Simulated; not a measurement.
## Monolayer T-TaSe2: surface electronic structure

Wanted: the bands by layer, the work function or ionisation potential, and valence spectra of monolayer T-TaSe2. The plain 1×1 cell leaves out the charge-density wave that the real sheet forms. Spin–orbit coupling is left out of the bands unless a step names it.

Calculated with an electronic-structure code; DFT, PBEsol, plane-wave PAW, default files, scalar-relativistic.

Most raw output is cut from this account.

**1. Set-up**

The cell holds 3 atoms: 2 Se and 1 Ta. Cell: a = 3.493 Å, b = 3.493 Å, c = 18.270 Å, α = 90.0°, β = 90.0°, γ = 120.0°. It derives from TaSe2. How the cell was made: sheets cut from a layered crystal; 1 sheet. Regions: L1, 1 atom (1 Se); L2, 1 atom (1 Ta); L3, 1 atom (1 Se). Vacuum lies along c.

Structure file:

```cif
data_structure
_symmetry_space_group_name_H-M 'P 1'
_symmetry_Int_Tables_number 1
_cell_length_a 3.4930
_cell_length_b 3.4930
_cell_length_c 18.2696
_cell_angle_alpha 90.000
_cell_angle_beta 90.000
_cell_angle_gamma 120.000
_cell_volume 193.04
loop_
_atom_site_label
_atom_site_type_symbol
_atom_site_fract_x
_atom_site_fract_y
_atom_site_fract_z
_atom_site_occupancy
Se1 Se 0.66667 0.33333 0.58948 1
Ta2 Ta 0.00000 0.00000 0.50001 1
Se3 Se 0.33333 0.66667 0.41052 1
```

**2. Relaxation**

The cut or typed positions aren't at rest, and spectra shift with geometry, so the relaxation comes first. A dispersion term is on.

input.yaml reads:

```yaml
crystal:
  lattice:
    - [3.492970896, 0.0, 0.0]
    - [-1.746485448, 3.02500153, 0.0]
    - [0.0, 0.0, 18.2696150586]
  atoms:
    - { symbol: Se, position: [0.666666667, 0.333333333, 0.589482319] }
    - { symbol: Ta, position: [0.0, 0.0, 0.500010014], spin: -0.6 }
    - { symbol: Se, position: [0.333333333, 0.666666667, 0.410517681] }
magnetization:
  spin_polarized: true
kpoints:
  mp_grid: { grid: [12, 12, 1] }
scf:
  occupations: { method: fermi_dirac, width: 0.05 }
  n_extra_bands: 8
hamiltonian:
  xc: pbesol
  pseudopotentials: { kind: paw }
  dispersion: d3bj
output:
  forces: true
  write_potential: true
  volumetric_format: []
relax:
  f_tol: 0.03
  max_steps: 45
```

Command:

```bash
$ dft run input.yaml --threads 2 --pin off --max-ram 4096MiB --backend cpu --events-out ev --progress --plain --runs-dir out
```

The job ended after 15 s (2 threads of Arm Neoverse V2, shared host; peak memory 0.56 GiB; 30 s of CPU time).

The steps of the relaxation:

```
step  energy less that of the first step (eV)  largest force component (eV/Å)
   1                                   0.0000                          0.1578
   2                                   0.0033                          0.2694
   3                                  -0.0018                          0.0030
```

Relaxation step 2 was tried and not accepted.

Forces are held to the 12 operations that the run works with; a distortion that breaks them can't arise in this run.

The atoms that moved most (Å):

```
atom     dx     dy      dz  length
 Se3  0.000  0.000   0.012   0.012
 Se1  0.000  0.000  -0.012   0.012
```

Final coordinates:

```xyz
3
Lattice="3.4930 0.0000 0.0000 -1.7465 3.0250 0.0000 0.0000 0.0000 18.2696" Properties=species:S:1:pos:R:3
Se    1.7465    1.0083   10.7581
Ta    0.0000    0.0000    9.1349
Se    0.0000    2.0167    7.5117
```

This step gave:

- free energy: -20658.0564 eV
- energy at zero smearing: -20658.0503 eV
- smearing term TS: 0.01220 eV
- Fermi energy: 0.8965 eV
- symmetry operations: 12
- work function, upper face: 4.702 eV
- work function, lower face: 4.702 eV

The relaxation ends 0.6 meV an atom lower, with a largest force component of 0.0030 eV/Å. No moment survives the cycle: this start ends non-magnetic.

**3. Layer-resolved bands, DOS and potential**

The main run: bands along the zone's path, the projected DOS and the planar potential.

input.yaml reads:

```yaml
crystal:
  lattice:
    - [3.4929708956, 0.0, 0.0]
    - [-1.7464854478, 3.0250015303, 0.0]
    - [0.0, 0.0, 18.2696150586]
  atoms:
    - { symbol: Se, position: [0.6666666667, 0.3333333333, 0.5888495279] }
    - { symbol: Ta, position: [0.0, 0.0, 0.500003338], spin: -0.6 }
    - { symbol: Se, position: [0.3333333333, 0.6666666667, 0.4111571481] }
magnetization:
  spin_polarized: true
kpoints:
  mp_grid: { grid: [12, 12, 1] }
scf:
  occupations: { method: fermi_dirac, width: 0.05 }
  n_extra_bands: 8
hamiltonian:
  xc: pbesol
  pseudopotentials: { kind: paw }
output:
  forces: true
  write_potential: true
  volumetric_format: []
  efg: { contact_densities: true }
  dos:
    projected: true
    de: 0.05
    e_range: [-30, 12]
    method: { smearing: { sigma: 0.15, scheme: gaussian } }
  eigenstates:
    kpoints:
      - [0.33333333, 0.33333333, 0.0]
      - [0.31666667, 0.31666667, 0.0]
      - [0.3, 0.3, 0.0]
      - [0.28333333, 0.28333333, 0.0]
      - [0.26666667, 0.26666667, 0.0]
      - [0.25, 0.25, 0.0]
      # [... 40 more points ...]
      - [0.36666667, 0.26666667, 0.0]
      - [0.35, 0.3, 0.0]
    e_range: [-8.0, 4.0]
    unfold:
      supercell_matrix: [[1, 0, 0], [0, 1, 0], [0, 0, 1]]
      layers:
        axis: 3
        edges: [0.191575, 0.432891, 0.455264, 0.544736, 0.567109, 0.808425]
```

The job ended after 18 s (2 threads; peak memory 0.61 GiB; 34 s of CPU time).

Numbers from this step:

| Item | Value |
| --- | --- |
| free energy | -20657.2714 eV |
| energy at zero smearing | -20657.2653 eV |
| zero of energy | Fermi level |
| share of occupied states in no projected shell | 0.0102 of the occupied states in the window |
| DOS at the Fermi level | 1.529 states/eV/cell |

A(k,E), total, spin up over k along the path and E. Zero: Fermi level.

Values in eV⁻¹, 12 rows by 16 columns, each cell a mean:
```
1.67 0.67 0.37 0.87 0.81 0.21 0.12 0.15 0.46 1.53 1.86 1.22 0.86 1.01 1.72 1.92
1.52 1.87 1.55 1.15 1.47 1.80 0.60 1.35 1.80 0.71 0.21 0.11 0.09 0.12 0.46 1.27
0.13 0.21 0.65 1.09 1.13 1.48 3.62 2.18 1.03 0.38 0.14 0.10 0.10 0.46 0.77 0.15
0.07 0.08 0.11 0.18 0.28 1.13 1.39 1.63 0.78 0.96 1.03 0.89 0.83 0.70 0.11 0.07
0.08 0.10 0.23 0.88 1.39 1.47 0.27 0.77 1.69 1.68 1.24 1.31 1.34 0.29 0.10 0.08
0.23 0.62 1.04 1.07 1.64 1.04 1.12 1.04 1.13 0.74 1.17 1.05 1.05 1.57 0.62 0.23
2.66 1.88 1.86 1.59 1.29 1.32 1.94 1.64 1.32 1.51 1.15 1.32 1.29 1.46 2.19 2.67
0.80 1.94 1.52 1.19 0.95 0.90 0.31 0.61 1.01 1.03 1.21 1.24 1.30 1.42 1.71 0.81
2.23 1.32 1.70 1.95 0.77 0.16 0.10 0.12 0.33 1.36 1.40 1.09 1.07 1.07 1.17 2.18
0.94 1.07 0.61 0.26 0.80 0.93 0.77 0.86 0.96 0.58 0.84 0.62 0.22 0.29 0.88 0.96
0.10 0.11 0.08 0.06 0.08 0.18 0.35 0.26 0.11 0.07 0.09 0.59 0.97 0.91 0.36 0.10
0.04 0.04 0.03 0.03 0.03 0.04 0.04 0.04 0.03 0.03 0.04 0.06 0.09 0.08 0.05 0.04
```
Columns: k along the path (Å⁻¹) from 0 to 2.84; rows upwards: E (eV) from -7.7 to 2.13.

A(k,E), total, spin dn over k along the path and E. Zero: Fermi level.

Values in eV⁻¹, 12 rows by 16 columns, each cell a mean:
```
1.67 0.67 0.37 0.87 0.81 0.21 0.12 0.15 0.46 1.53 1.86 1.22 0.86 1.01 1.72 1.92
1.52 1.87 1.55 1.15 1.47 1.80 0.60 1.35 1.80 0.71 0.21 0.11 0.09 0.12 0.46 1.27
0.13 0.21 0.65 1.09 1.13 1.48 3.62 2.18 1.03 0.38 0.14 0.10 0.10 0.46 0.77 0.15
0.07 0.08 0.11 0.18 0.28 1.13 1.39 1.63 0.78 0.96 1.03 0.89 0.83 0.70 0.11 0.07
0.08 0.10 0.23 0.88 1.39 1.47 0.27 0.77 1.69 1.68 1.24 1.31 1.34 0.29 0.10 0.08
0.23 0.62 1.04 1.07 1.64 1.04 1.12 1.04 1.13 0.74 1.17 1.05 1.05 1.57 0.62 0.23
2.66 1.88 1.86 1.59 1.29 1.32 1.94 1.64 1.32 1.51 1.15 1.32 1.29 1.46 2.19 2.67
0.80 1.94 1.52 1.19 0.95 0.90 0.31 0.61 1.01 1.03 1.21 1.24 1.30 1.42 1.71 0.81
2.23 1.32 1.70 1.95 0.77 0.16 0.10 0.12 0.33 1.36 1.40 1.09 1.07 1.07 1.17 2.18
0.94 1.07 0.61 0.26 0.80 0.93 0.77 0.86 0.96 0.58 0.84 0.62 0.22 0.29 0.88 0.96
0.10 0.11 0.08 0.06 0.08 0.18 0.35 0.26 0.11 0.07 0.09 0.59 0.97 0.91 0.36 0.10
0.04 0.04 0.03 0.03 0.03 0.04 0.04 0.04 0.03 0.03 0.04 0.06 0.09 0.08 0.05 0.04
```
Columns: k along the path (Å⁻¹) from 0 to 2.84; rows upwards: E (eV) from -7.7 to 2.13.

A(k,E), top over k along the path and E. Zero: Fermi level.

Ten even steps from '_' (0.01 eV⁻¹) to '@' (2.19 eV⁻¹), each cell a mean:
```
__..________....____________________..::::__________......__
--..__________..::..____________::----..________________::--
..::----::::..::----::______::==--..____________________....
______..::::::....::==--..--==..______________________..____
__________........::::==##==::..____________________..______
______________________==%%++........______________::________
____________________::==..==--..__....::........::__________
______________....--==..____------........::::::..__________
__________..--======--______::====++============::__________
________::==::::==++==--::::--++::::====::......--..________
____..==--..::==--..__::--::....::__..::====----==**--..____
==++==::::++++--::::....::::..::==--::::::::::::..--========
@@%%****##--..::::..::------::....--....::--------==**##%%@@
..::==**==::::::..::..______..::....--..::--------======::..
..::--....----::::..____________::::--==::..::::::....::--..
**++------++++::__________________..----================++**
++==::--==::..::::______________..::--::..____________..--++
..::--::..______..::::......::::..____..::..________..--::..
____________________..::::::..____________::::....::--..____
____________________________________________..::::..________
____________________________________________________________
____________________________________________________________
```
Columns: k along the path (Å⁻¹) from 0 to 2.84; rows upwards: E (eV) from -7.7 to 2.13.

A(k,E), middle over k along the path and E. Zero: Fermi level.

Ten even steps from '_' (0.02 eV⁻¹) to '@' (4.72 eV⁻¹), each cell a mean:
```
::==--......--::__________________..::++##**++++++++##%%==..
%%==....______::--..__________..--++**--....________..::**%%
++****==--::::::--==::______::++==::____________________--++
__....--====::::..::====::====::______________________::::__
________..::----------**@@**--::..__________________::..____
____________________..::----....::::..____________::..______
____________________..::__..::..__..::--::......::__________
__________________..::______........__....::::::____________
______________........______......::::..........____________
__________..__..::::....__......____....________..__________
______..____..::..____......____..______..........::..______
..::..____::::....::::::--::::::--::::..................::..
====------..__......--======--............::::::::::::--====
__....--::......__::::______..::..__....::::::::::----::..__
__....__..::..::::..____________::::::::..__......____....__
--::::::::--==::__________________..::..................::--
::............::::______________..::::::________________..::
____..__________..::::......::::..______..____________....__
____________________..::::::..____________....____....______
______________________________________________....__________
____________________________________________________________
____________________________________________________________
```
Columns: k along the path (Å⁻¹) from 0 to 2.84; rows upwards: E (eV) from -7.7 to 2.13.

Peaks of A(k,E) at the labelled points: for each region the eleven nearest the zero at most, each over 6 % of that point's highest, and the highest may be left out; weight and spread sum the levels within three half widths or 0.3 eV, so near peaks share levels. Peaks of the spectral function, the first 40 of 48 rows:

| point | weight on | E (eV) | A (1/eV) | weight near the peak | rms spread of levels (eV) |
| --- | --- | --- | --- | --- | --- |
| K | total | -5.24 | 5.964 | 6 | 0.151 |
| K | total | -4.94 | 9.351 | 6 | 0.151 |
| K | total | -3.34 | 12.76 | 6 | 0.008 |
| K | total | 1.48 | 9.559 | 6 | 0.127 |
| K | top | -5.24 | 1.72 | 1.632 | 0.154 |
| K | top | -4.96 | 2.444 | 1.632 | 0.154 |
| K | top | -3.34 | 3.755 | 1.767 | 0.008 |
| K | top | 1.48 | 1.288 | 0.667 | 0.089 |
| K | middle | -4.94 | 2.492 | 1.42 | 0.133 |
| K | middle | -3.36 | 3.687 | 1.725 | 0.005 |
| K | middle | 1.26 | 4.639 | 4.011 | 0.131 |
| K | middle | 1.48 | 6.054 | 4.011 | 0.131 |
| Γ | total | -6.02 | 4.291 | 2 | 0 |
| Γ | total | -3.26 | 8.648 | 4 | 0 |
| Γ | total | -2.42 | 4.57 | 2 | 0 |
| Γ | total | -0.14 | 11.29 | 10 | 0.153 |
| Γ | total | 0.12 | 13.49 | 10 | 0.153 |
| Γ | top | -6.02 | 0.972 | 0.454 | 0 |
| Γ | top | -3.26 | 1.333 | 0.605 | 0 |
| Γ | top | -2.4 | 1.346 | 0.609 | 0 |
| Γ | top | -0.16 | 3.358 | 2.084 | 0.155 |
| Γ | middle | -6.02 | 2.079 | 0.971 | 0 |
| Γ | middle | -3.26 | 4.441 | 2.076 | 0 |
| Γ | middle | -2.42 | 1.02 | 0.404 | 0 |
| Γ | middle | 0.12 | 7.43 | 3.957 | 0.088 |
| M | total | -6.46 | 4.317 | 2 | 0 |
| M | total | -4.74 | 4.54 | 2 | 0 |
| M | total | -4.02 | 4.753 | 2 | 0 |
| M | total | -3.4 | 4.749 | 2 | 0 |
| M | total | -2.64 | 4.609 | 2 | 0 |
| M | total | -1.58 | 4.742 | 2 | 0 |
| M | total | -1.08 | 4.689 | 2 | 0 |
| M | total | 2.1 | 4.628 | 2 | 0 |
| M | top | -6.46 | 1.108 | 0.512 | 0 |
| M | top | -4.74 | 1.519 | 0.683 | 0 |
| M | top | -4.02 | 1.141 | 0.472 | 0 |
| M | top | -3.4 | 1.087 | 0.449 | 0 |
| M | top | -2.64 | 1.323 | 0.581 | 0 |
| M | top | -1.58 | 1.535 | 0.678 | 0 |
| M | top | -1.08 | 0.846 | 0.332 | 0 |

The DOS has structure finer than the step of the table below, so its rows give means over 1 eV, whole bins alone (the curve runs from -16.5 to 4.88 eV). Peaks (eV: height): total -13.2: 4.97, -4.8: 4.73, -3.4: 4.56, 4.6: 3.13; Se 4p -4.8: 3.55, -3.5: 2.94, -2.6: 2.36, 4.0: 1.08; Ta 5d 0.2: 1.55, 1.6: 2.01, 2.0: 2.44, 2.4: 2.38; Se 4s -13.2: 4.11; Ta 6s -5.7: 0.237, -5.2: 0.229, 2.4: 0.197, 4.4: 0.367.

* holds the states left over by the projection beside any projected weight of its own. DOS against E, zero at the Fermi level; means over each step; values in states/eV/cell:

```csv
E (eV),total,Se 4p,Ta 5d,Se 4s,Ta 6s,Ta 6p*
-16,0,0,0,0,0,0
-15,0.103,0.00193,4.4e-5,0.0659,0.0345,1.4e-4
-14,0.881,0.0255,0.0235,0.658,0.168,0.00500
-13,3.02,0.0434,0.304,2.58,0.0663,0.0189
-12,0.00134,1.7e-5,4.4e-5,0.00125,4.0e-6,1.2e-5
-11,0,0,0,0,0,0
-10,0,0,0,0,0,0
-9,0,0,0,0,0,0
-8,0,0,0,0,0,0
-7,0.0242,0.0141,0.00586,2.3e-4,0.00374,2.3e-4
-6,1.17,0.686,0.264,0.0484,0.156,0.0128
-5,2.46,1.69,0.509,0.0840,0.120,0.0499
-4,2.71,1.74,0.820,0.0710,0.0308,0.0445
-3,3.08,2.08,0.856,0.0650,0.0217,0.0538
-2,2.12,1.72,0.304,0.0343,0.0127,0.0439
-1,0.788,0.376,0.380,0.0103,0.00669,0.0149
0,1.41,0.397,0.962,0.0104,0.00821,0.0322
1,1.73,0.590,1.08,0.00374,0.0167,0.0433
2,2.33,0.344,1.86,0.00459,0.0814,0.0418
3,1.48,0.429,0.827,0.0535,0.0228,0.151
4,2.25,0.763,0.897,0.0650,0.148,0.377
```

This run's widths, added to any smearing of the DOS itself: Gaussian 0.35 eV, Lorentzian 0.2 eV plus 0.05 an eV of depth. The intensity by binding energy, zero at the Fermi level; values in % of the maximum within 13 eV:

| binding energy (eV) | 60 eV | 400 eV | 1486.7 eV | 9251.7 eV |
| --- | --- | --- | --- | --- |
| -1 | 2.09 | 1.83 | 1.93 | 1.24 |
| 0 | 34.1 | 18.4 | 23.8 | 14.3 |
| 1 | 33.4 | 24.6 | 27.6 | 16.5 |
| 2 | 39.9 | 63.1 | 55.1 | 31.5 |
| 3 | 76.3 | 82.9 | 80.6 | 47.4 |
| 4 | 74.9 | 78.8 | 77.5 | 46.6 |
| 5 | 52.3 | 67.0 | 62.3 | 39.2 |
| 6 | 25.6 | 30.7 | 29.3 | 20.4 |
| 7 | 4.68 | 5.68 | 5.43 | 4.00 |
| 8 | 1.98 | 2.59 | 2.46 | 2.19 |
| 9 | 1.51 | 2.18 | 2.06 | 2.25 |
| 10 | 1.66 | 2.64 | 2.49 | 3.20 |
| 11 | 2.69 | 4.64 | 4.35 | 6.17 |
| 12 | 8.01 | 14.4 | 13.5 | 20.1 |
| 13 | 41.4 | 73.5 | 69.0 | 103 |
| 14 | 18.5 | 35.8 | 33.3 | 51.3 |
| 15 | 4.87 | 9.72 | 8.99 | 14.0 |
| 16 | 1.77 | 3.32 | 3.09 | 4.65 |

Maxima picked by a test of local sharpness, so broad peaks and shoulders can be missing; peaks within 0.45 eV of a curve's cut are left out. Valence peaks, by row:

| photon energy (eV) | binding energy (eV) | height (% of the maximum within 13 eV) | main shell | its share (%) |
| --- | --- | --- | --- | --- |
| 60 | 13.2 | 44.29 | Se 4s | 65.03 |
| 60 | 4.75 | 58.1 | Ta 5d | 72.81 |
| 60 | 3.4 | 100 | Ta 5d | 80.66 |
| 60 | 0.35 | 54.99 | Ta 5d | 93.22 |
| 400 | 13.2 | 78.4 | Se 4s | 91.35 |
| 400 | 4.8 | 73.96 | Se 4p | 76.47 |
| 400 | 3.4 | 100 | Se 4p | 69.23 |
| 400 | 0.4 | 31.14 | Ta 5d | 54.03 |
| 1487 | 13.2 | 73.7 | Se 4s | 86.51 |
| 1487 | 4.8 | 68.6 | Se 4p | 60.99 |
| 1487 | 3.4 | 100 | Se 4p | 51.21 |
| 1487 | 0.35 | 39.24 | Ta 5d | 73.12 |
| 9252 | 13.2 | 110.4 | Se 4s | 93.43 |
| 9252 | 4.8 | 41.6 | Se 4p | 51.42 |
| 9252 | 3.4 | 59.53 | Ta 5d | 45.56 |
| 9252 | 0.35 | 23.54 | Ta 5d | 73.24 |

From the Fermi level. Planar mean, electrostatic potential against z:

z (Å), planar mean, electrostatic potential (eV) and a bar from the least value:
```
        0        4.7 ##############################
        1        4.7 ##############################
        2        4.7 ##############################
        3        4.7 ##############################
        4        4.7 ##############################
        5        4.7 ##############################
        6        4.2 #############################
        7       -2.6 ###################
        8       -5.5 ##############
        9      -14.5 
       10       -6.4 #############
       11       -3.7 #################
       12        3.6 ############################
       13        4.6 ##############################
       14        4.7 ##############################
       15        4.7 ##############################
       16        4.7 ##############################
       17        4.7 ##############################
       18        4.7 ##############################
```

(Part 1 of 2 ends here.)

[Logs are printed without paths, hosts, clocks, repeated set-up lines and the standing remarks that a program may print on its own settings, such as how far it seeks lower states.]

[Hosts, paths, dates, database ids (printed as entryN), source tags and the programs' standing remarks are cut or masked in the printed files.]

[Maps of the electrostatic potential energy from the program leave out the sawtooth potential of an applied field or a dipole correction, so their vacuum need not be flat; work functions include it.]
